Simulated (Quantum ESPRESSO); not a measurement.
# BaMn2P2: parallel and opposed starts

A self-consistent run ends on one state, which hangs on the start. Several orders of BaMn2P2 are started in Quantum ESPRESSO and their energies compared.

Program: Quantum ESPRESSO 7.5. Level of theory: PBE; plane waves with GBRV 1.5 PBE potentials, no spin-orbit coupling. Results are calculated unless marked as measured.

Experimental background.

For BaMn2P2, ThCr2Si2-type tetragonal (polycrystalline, earlier work), “BaMn2P2: Highest magnetic ordering temperature 122-pnictide compound” (2024, arxiv:2402.06432) quotes earlier work: moment (ordered moment per Mn, G-type AFM) 4.2 ± 0.1 μB [Quoted from earlier neutron work on a polycrystalline sample; measurement temperature not …].

This is a report of a sequence of runs, with most program output left out.

### 1. Set-up

Symmetry: I4/mmm, No. 139, tetragonal system. The conventional cell has a = 4.037 Å, b = 4.037 Å, c = 13.061 Å, α = 90.00°, β = 90.00°, γ = 90.00°. Ba has 8 P at 3.41 Å nearest. Nearest to Mn lie 4 P at 2.46 Å. Nearest to P lie 4 Mn at 2.46 Å and 4 Ba at 3.41 Å. Farther neighbours are not listed.

Coordinates:

```cif
data_structure
_symmetry_space_group_name_H-M 'I4/mmm'
_symmetry_Int_Tables_number 139
_cell_length_a 4.0370
_cell_length_b 4.0370
_cell_length_c 13.0610
_cell_angle_alpha 90.000
_cell_angle_beta 90.000
_cell_angle_gamma 90.000
_cell_volume 212.86
loop_
_atom_site_label
_atom_site_type_symbol
_atom_site_symmetry_multiplicity
_atom_site_Wyckoff_symbol
_atom_site_fract_x
_atom_site_fract_y
_atom_site_fract_z
_atom_site_occupancy
Ba1 Ba 2 a 0.00000 0.00000 0.00000 1
Mn1 Mn 4 d 0.00000 0.50000 0.25000 1
P1 P 4 e 0.00000 0.00000 0.35700 1
```

The cell comes from the Crystallography Open Database.

### 2. Run 1, typed as ferro ++

The signs are those of the starting moments on the seeded atoms, the atoms that are given a moment.

Contents of pw.in:

```
&CONTROL
  calculation = 'scf'
  prefix = 'pwscf'
  outdir = './tmp'
  pseudo_dir = './pseudo'
  disk_io = 'nowf'
/
&SYSTEM
  ibrav = 0
  celldm(1) = 8
  nat = 5
  ntyp = 3
  ecutwfc = 40
  ecutrho = 280
  nbnd = 38
  occupations = 'smearing'
  smearing = 'fd'
  degauss = 0.00367493
  nspin = 2
  starting_magnetization(1) = 0
  starting_magnetization(2) = 0.2333
  starting_magnetization(3) = 0
/
&ELECTRONS
  conv_thr = 1d-08
  electron_maxstep = 150
  mixing_beta = 0.3
/
ATOMIC_SPECIES
Ba    137.3270 ba_pbe_v1.uspp.F.UPF
Mn     54.9380 mn_pbe_v1.5.uspp.F.UPF
P      30.9738 p_pbe_v1.5.uspp.F.UPF
CELL_PARAMETERS alat
  -0.4768015228196    0.4768015228196    1.5426070571086
   0.4768015228196   -0.4768015228196    1.5426070571086
   0.4768015228196    0.4768015228196   -1.5426070571086
ATOMIC_POSITIONS crystal
Ba      0.0000000000    0.0000000000    0.0000000000
Mn      0.7500000000    0.2500000000    0.5000000000
Mn      0.2500000000    0.7500000000    0.5000000000
P       0.3570000000    0.3570000000    0.0000000000
P       0.6430000000    0.6430000000    0.0000000000
K_POINTS automatic
12 12 12 0 0 0
```

Launch:

```sh
> OMP_NUM_THREADS=1 mpirun -n 4 pw.x -nk 4 -in pw.in > pw.out
```

Elapsed: 13 min, on 4 MPI ranks of Arm Neoverse V1, shared host; peak memory 1.4 GiB; 50 min of CPU time.

Spin moment in the atom's sphere by atom:

| atom | spin moment in the atom's sphere (μB) |
| --- | --- |
| Ba1 | 0.01 |
| Mn2 | 2.76 |
| Mn3 | 2.76 |
| P4 | -0.10 |
| P5 | -0.10 |

Read from the output:

```yaml
smearing_term_ts: 0.04463 eV
magnetization: 5.691 μB
absolute_magnetization: 6.361 μB
final_state: ferromagnetic
```

Spin density in the ac plane of the conventional cell at fractional y = 0.000, with atoms of Ba and Mn and P within 0.2 Å of it.

Ten even steps from '0' (-0.1 e/Å³) to '9' (3.8 e/Å³), each cell a mean:
```
00000000000000
00000000000000
00000000000000
00000000000000
00000011100000
00000389610000
00000267410000
00000000000000
00000000000000
00000000000000
00000000000000
00000000000000
00000000000000
00000000000000
00000000000000
00000000000000
00000011100000
00000389610000
00000257410000
00000000000000
00000000000000
00000000000000
00000000000000
00000000000000
```
Columns run along a (4.0 Å), rows up along c (13.1 Å), edges of the conventional cell, whose origin can differ from the input's. Atoms in or near the plane, at fractional coordinates: Ba at (0.00, 0.00), Mn at (0.50, 0.75), Mn at (0.50, 0.25), P at (0.00, 0.36), P at (0.00, 0.64).

Valence density in the ac plane of the conventional cell at fractional y = 0.000, with atoms of Ba and Mn and P within 0.2 Å of it. It is the smooth field of the valence electrons, not physical close to the nuclei.

Values in e/Å³, 24 rows by 14 columns, each cell a mean:
```
 0  1  1  1  0  0  0  0  0  0  0  1  1  1
 1  1  1  0  0  0  0  0  0  0  0  0  1  1
 0  0  0  0  0  0  0  0  0  0  0  0  0  0
 0  0  0  0  0  0  0  0  0  0  0  0  0  0
 0  0  0  0  0  1  2  3  1  0  0  0  0  0
 0  0  0  0  1  6 14 14 11  3  0  0  0  0
 0  0  0  0  1  4 11 12  8  2  0  0  0  0
 0  1  1  0  0  0  1  1  1  0  0  1  1  0
 1  0  1  1  0  0  0  0  0  0  0  1  1  1
 1  1  1  0  0  0  0  0  0  0  0  0  1  1
 0  0  0  0  0  0  0  0  0  0  0  0  0  0
 0  0  0  0  0  0  0  0  0  0  0  0  0  0
 0  0  0  0  0  0  0  0  0  0  0  0  0  0
 0  0  0  0  0  0  0  0  0  0  0  0  0  0
 1  1  1  0  0  0  0  0  0  0  0  1  1  1
 1  0  1  1  0  0  0  0  0  0  0  1  1  1
 1  1  1  0  0  1  2  3  1  1  0  0  1  1
 0  0  0  0  1  6 14 14 11  3  1  0  0  0
 0  0  0  0  1  4 11 12  8  2  0  0  0  0
 0  0  0  0  0  0  1  1  1  0  0  0  0  0
 0  0  0  0  0  0  0  0  0  0  0  0  0  0
 0  0  0  0  0  0  0  0  0  0  0  0  0  0
 1  1  1  0  0  0  0  0  0  0  0  1  1  1
-1  1  1  1  0  0  0  0  0  0  1  1  1  0
```
Columns run along a (4.0 Å), rows up along c (13.1 Å), edges of the conventional cell, whose origin can differ from the input's. Atoms in or near the plane, at fractional coordinates: Ba at (0.00, 0.00), Mn at (0.50, 0.75), Mn at (0.50, 0.25), P at (0.00, 0.36), P at (0.00, 0.64).

### 3. Run 2 (antiferro q=(0,0,1/2) +−+−)

The cell is doubled to 10 atoms to hold this order. The wavevector q is in fractions of the reciprocal vectors of the crystal's primitive cell, as the cells of these inputs are built from it; moments change sign between cells as cos(2π q·R).

Contents of pw.in:

```
&CONTROL
  calculation = 'scf'
  prefix = 'pwscf'
  outdir = './tmp'
  pseudo_dir = './pseudo'
  disk_io = 'nowf'
/
&SYSTEM
  ibrav = 0
  celldm(1) = 8
  nat = 10
  ntyp = 4
  ecutwfc = 40
  ecutrho = 280
  nbnd = 64
  occupations = 'smearing'
  smearing = 'fd'
  degauss = 0.00367493
  nspin = 2
  starting_magnetization(1) = 0
  starting_magnetization(2) = 0.2333
  starting_magnetization(3) = -0.2333
  starting_magnetization(4) = 0
/
&ELECTRONS
  conv_thr = 2d-08
  electron_maxstep = 150
  mixing_beta = 0.3
/
ATOMIC_SPECIES
Ba    137.3270 ba_pbe_v1.uspp.F.UPF
Mn1    54.9380 mn_pbe_v1.5.uspp.F.UPF
Mn2    54.9380 mn_pbe_v1.5.uspp.F.UPF
P      30.9738 p_pbe_v1.5.uspp.F.UPF
CELL_PARAMETERS alat
  -0.4768015228196    0.4768015228196    1.5426070571086
   0.4768015228196   -0.4768015228196    1.5426070571086
   0.9536030456393    0.9536030456393   -3.0852141142171
ATOMIC_POSITIONS crystal
Ba      0.0000000000    0.0000000000    0.0000000000
Ba      0.0000000000    0.0000000000    0.5000000000
Mn1     0.7500000000    0.2500000000    0.2500000000
Mn2     0.7500000000    0.2500000000    0.7500000000
Mn1     0.2500000000    0.7500000000    0.2500000000
Mn2     0.2500000000    0.7500000000    0.7500000000
P       0.3570000000    0.3570000000    0.0000000000
P       0.3570000000    0.3570000000    0.5000000000
P       0.6430000000    0.6430000000    0.0000000000
P       0.6430000000    0.6430000000    0.5000000000
K_POINTS automatic
12 12 6 0 0 0
```

Elapsed: 42 min, on 4 MPI ranks; peak memory 3.2 GiB.

Spin moment in the atom's sphere by atom:

| atom | spin moment in the atom's sphere (μB) |
| --- | --- |
| Ba1 | 0.00 |
| Ba2 | 0.00 |
| Mn3 | 3.31 |
| Mn4 | -3.31 |
| Mn5 | 3.31 |
| Mn6 | -3.31 |
| P7 | 0.00 |
| P8 | 0.00 |
| P9 | 0.00 |
| P10 | 0.00 |

This step gave:

| Property | Result |
| --- | --- |
| smearing term TS | 0.01721 eV |
| magnetization | 0 μB |
| absolute magnetization | 15.05 μB |
| final state | antiferromagnetic |

Spin density in the ab plane at fractional z = 0.000, with atoms of Ba and P within 0.2 Å of it.

Ten even steps from '0' (-0.70 × 1e-6 e/Å³) to '9' (1.17 × 1e-6 e/Å³), each cell a mean:
```
76554443200013344445
55555544310012344444
45555555431012233444
45554556653122223344
44554445786334322344
44554445688445532233
34555544467589542223
23456654445658432111
11357765444565431000
00136886444457863100
00012576544446885310
10012355554444676432
22113469566544556543
33222566578654445544
44322354358765445554
44433223226765444554
44443221113555555555
44444321001345555555
54444432000134445556
85444432100123444457
```
Columns run along a (7.1 Å), rows up along b (7.1 Å). Atoms in or near the plane, at fractional coordinates: Ba at (0.00, 0.00), P at (0.36, 0.36), P at (0.64, 0.64).

Valence density in the ab plane at fractional z = 0.000, with atoms of Ba and P within 0.2 Å of it. It is the smooth field of the valence electrons, not physical close to the nuclei.

Ten even steps from '0' (-0.9 e/Å³) to '9' (1.4 e/Å³), each cell a mean:
```
14975444444444444588
98995444455444444468
89986444455554444445
56775444556655444444
44555444566666544444
44444444456556654444
44444444456688665444
44444444445668565544
44555554444566566544
44556665444456666554
44556666544445565554
44456666654444455444
44455669665444444444
44445666666544444444
44444566666544444444
44444455666544455655
54444445555544457897
86444444455544457999
79644444444444446984
07854444444444445891
```
Columns run along a (7.1 Å), rows up along b (7.1 Å). Atoms in or near the plane, at fractional coordinates: Ba at (0.00, 0.00), P at (0.36, 0.36), P at (0.64, 0.64).

### 4. Run 3, typed as antiferro +−

Contents of pw.in:

```
&CONTROL
  calculation = 'scf'
  prefix = 'pwscf'
  outdir = './tmp'
  pseudo_dir = './pseudo'
  disk_io = 'nowf'
/
&SYSTEM
  ibrav = 0
  celldm(1) = 8
  nat = 5
  ntyp = 4
  ecutwfc = 40
  ecutrho = 280
  nbnd = 34
  occupations = 'smearing'
  smearing = 'fd'
  degauss = 0.00367493
  nspin = 2
  starting_magnetization(1) = 0
  starting_magnetization(2) = 0.2333
  starting_magnetization(3) = -0.2333
  starting_magnetization(4) = 0
/
&ELECTRONS
  conv_thr = 1d-08
  electron_maxstep = 150
  mixing_beta = 0.3
/
ATOMIC_SPECIES
Ba    137.3270 ba_pbe_v1.uspp.F.UPF
Mn1    54.9380 mn_pbe_v1.5.uspp.F.UPF
Mn2    54.9380 mn_pbe_v1.5.uspp.F.UPF
P      30.9738 p_pbe_v1.5.uspp.F.UPF
CELL_PARAMETERS alat
  -0.4768015228196    0.4768015228196    1.5426070571086
   0.4768015228196   -0.4768015228196    1.5426070571086
   0.4768015228196    0.4768015228196   -1.5426070571086
ATOMIC_POSITIONS crystal
Ba      0.0000000000    0.0000000000    0.0000000000
Mn1     0.7500000000    0.2500000000    0.5000000000
Mn2     0.2500000000    0.7500000000    0.5000000000
P       0.3570000000    0.3570000000    0.0000000000
P       0.6430000000    0.6430000000    0.0000000000
K_POINTS automatic
12 12 12 0 0 0
```

Run time: 10 min. Hardware: 4 MPI ranks; peak memory 1.3 GiB; 41 min of CPU time.

Spin moment in the atom's sphere by atom:

| atom | spin moment in the atom's sphere (μB) |
| --- | --- |
| Ba1 | 0.00 |
| Mn2 | 3.32 |
| Mn3 | -3.32 |
| P4 | 0.00 |
| P5 | 0.00 |

Numbers from this step:

```
smearing term TS       : 0.002199 eV
magnetization          : 0 μB
absolute magnetization : 7.591 μB
final state            : antiferromagnetic
```

### 5. Start 4: no spin polarisation

Contents of pw.in:

```
&CONTROL
  calculation = 'scf'
  prefix = 'pwscf'
  outdir = './tmp'
  pseudo_dir = './pseudo'
  disk_io = 'nowf'
/
&SYSTEM
  ibrav = 0
  celldm(1) = 8
  nat = 5
  ntyp = 3
  ecutwfc = 40
  ecutrho = 280
  nbnd = 34
  occupations = 'smearing'
  smearing = 'fd'
  degauss = 0.00367493
/
&ELECTRONS
  conv_thr = 1d-08
  electron_maxstep = 150
  mixing_beta = 0.3
/
ATOMIC_SPECIES
Ba    137.3270 ba_pbe_v1.uspp.F.UPF
Mn     54.9380 mn_pbe_v1.5.uspp.F.UPF
P      30.9738 p_pbe_v1.5.uspp.F.UPF
CELL_PARAMETERS alat
  -0.4768015228196    0.4768015228196    1.5426070571086
   0.4768015228196   -0.4768015228196    1.5426070571086
   0.4768015228196    0.4768015228196   -1.5426070571086
ATOMIC_POSITIONS crystal
Ba      0.0000000000    0.0000000000    0.0000000000
Mn      0.7500000000    0.2500000000    0.5000000000
Mn      0.2500000000    0.7500000000    0.5000000000
P       0.3570000000    0.3570000000    0.0000000000
P       0.6430000000    0.6430000000    0.0000000000
K_POINTS automatic
12 12 12 0 0 0
```

Elapsed: 4.5 min, on 4 MPI ranks; peak memory 0.94 GiB.

Read from the output:

```yaml
smearing_term_ts: 0.07108 eV
final_state: non-magnetic (no spin polarisation)
```

### 6. Ranking

An order is kept where moments of 0.15 μB or more survive with the typed signs; meshes match where a doubled cell samples the same k points as the first cell.

Orders:

| start | final state | typed order kept | energy over the lowest (meV a seeded atom) | largest site moment (μB) | net moment (μB a cell of the first run) | mesh matched | CPU time (s) |
| --- | --- | --- | --- | --- | --- | --- | --- |
| ferro ++ | ferromagnetic | yes | 382.6 | 2.757 | 5.691 | yes | 3023 |
| antiferro q=(0,0,1/2) +-+- | antiferromagnetic | yes | 153 | 3.313 | 0 | yes | 9972 |
| antiferro +- | antiferromagnetic | yes | 0 | 3.322 | 0 | yes | 2490 |
| no spin polarisation | non-magnetic | - | 772.7 | 0 | 0 | yes | 1081 |

### 7. A Heisenberg model

E = −Σ J e·e over ordered pairs of unit vectors, so each pair counts twice. As many shells are taken as there are differences of energy, so the couplings are solved for and no residual tests the model; further shells are folded in, and shells whose pairs keep their relative signs in all orders cancel and are not probed. Couplings from the energies:

| pair | distance (Å) | neighbours an atom | J (meV) |
| --- | --- | --- | --- |
| Mn-Mn | 2.855 | 4 | -47.83 |
| Mn-Mn | 4.037 | 4 | -4.788 |

### 8. Results

```
lowest state found                                                     : antiferromagnetic (from antiferro +-)
largest site moment                                                    : 3.32 μB
next state with moments                                                : antiferromagnetic, 153 meV a seeded atom higher
state without moments                                                  : 773 meV a seeded atom higher
J of the weightiest shell (Mn-Mn, 2.85 Å; E = −Σ J e·e, ordered pairs) : -47.8 meV
```

The largest moment changes by 17 % between the kept orders, so a model of rigid spins is rough here. This is the lowest of 4 collinear or spinless starts, no proof of the ground state. A computed site moment is spin alone and hangs on the region that is counted: the program's spheres do not touch and miss the tail of the moment. Measured moments hold any orbital part as well, and belong to the order of the sample, which need not be the order of this run.

Calculation against experiment:

```
        quantity  measured   in the sphere
moment (Mn) (μB)       4.2  3.32 (-20.9 %)
```

Measured values from arxiv:2402.06432 (2024).

**Verdict.** The moment is off by -20.9 %. No cell relaxation is part of this session.

[Logs and program files are shortened in this print: banners, set-up blocks, solver, clock and traceback lines can be left out without a mark of their own.]

[Logs are printed without paths, hosts, clocks, repeated set-up lines and the standing remarks that a program may print on its own settings, such as how far it seeks lower states.]

[Hosts, paths, dates, database ids (printed as entryN), source tags and the programs' standing remarks are cut or masked in the printed files.]

[Where a cell is said to come from a database of computed structures, the database is the Materials Project.]
